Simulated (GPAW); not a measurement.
# A resonance of the Li K edge of Li2O (Fm-3m) against bond length

The cell was scaled uniformly, with the atoms at fixed fractional places, and the Li K spectrum of atom 2 (4 O at 2.00 Å (tetrahedral, site symmetry -43m) at V × 1) was computed each time (GPAW, LDA, full core hole (charged cell), 18-atom cell with 5.6 Å between holes, 5×5×5 k points, dipole transitions, Gaussian full width 0.9 eV up to 4 eV, rising linearly to 3.5 eV at 25 eV). One of the maxima over 12 eV that can be followed through the series is drawn at random; its energy counts from each run's own zero, the lowest empty level, and is refined by a parabola through three grid points.

| volume | nearest distance R (Å) | maximum (eV) |
| --- | --- | --- |
| V × 0.94 | 1.955 | 17.81 |
| V × 0.97 | 1.976 | 17.39 |
| V × 1 | 1.996 | ? |
| V × 1.03 | 2.016 | 16.62 |
| V × 1.06 | 2.035 | 16.37 |

A scattering resonance should follow E = a + b/R². Fit this to the given rows and predict the maximum at V × 1.

With x = 1/R²: 0.26164, 0.25611, 0.24605 and 0.24147 Å⁻², mean 0.25132; the mean of E is 17.048 eV. Σ(x − x̄)(E − Ē) = 0.01844 and Σ(x − x̄)² = 0.0002542, so b = 72.5 eV Å² and a = 17.048 − 72.5 × 0.25132 = -1.18 eV. The line passes the given rows within 0.05 eV. At R = 1.996 Å, x = 0.25100 and E = 17.02 eV. The run gives 17.00 eV: the interpolation misses by +0.02 eV, against a total move of 1.44 eV over the series. The offset a shouldn't be read as the rule's energy origin: the zero itself moves with volume. Over so small a range of R any smooth trend fits this form. The holes are only 5.6 Å apart, so the shape is probably not converged with cell size; no larger cell was run here. The mesh is coarse (0.27 Å⁻¹ between points), so small maxima may be mesh ripples.

Wall times in the study that this comes from, which may hold more runs than are used here (GPAW, LDA, Li2O, cutoff 500 eV), all on 4 MPI ranks of Arm Neoverse V1, shared host:

| run | atoms | k-mesh | spectrum's k-mesh | empty bands | core hole | wall time |
| --- | --- | --- | --- | --- | --- | --- |
| SCF | 3 | 9×9×9 | – | – | – | 3.8 s |
| core-level spectrum | 18 | 4×3×4 | 5×5×5 | 90 | FCH | 93 s |
| core-level spectrum | 18 | 4×3×4 | 5×5×5 | 85 | FCH | 80 s |
| core-level spectrum | 18 | 4×3×4 | 5×5×5 | 88 | FCH | 82 s |
| core-level spectrum | 18 | 4×3×4 | 5×5×5 | 93 | FCH | 2.5 min |
| core-level spectrum | 18 | 4×3×4 | 5×5×5 | 96 | FCH | 2.5 min |

[Hosts, paths, dates, database ids (printed as entryN), source tags and the programs' standing remarks are cut or masked in the printed files.]

[Lists of maxima count a maximum above −3 eV only where it reaches 4 % of the highest in the window and stands out from its surroundings by 2 % of it (1.5 % where it reaches 55 %); shoulders and weaker maxima are passed over, and of the rest the first, up to two pre-edge ones and the few strongest are named.]
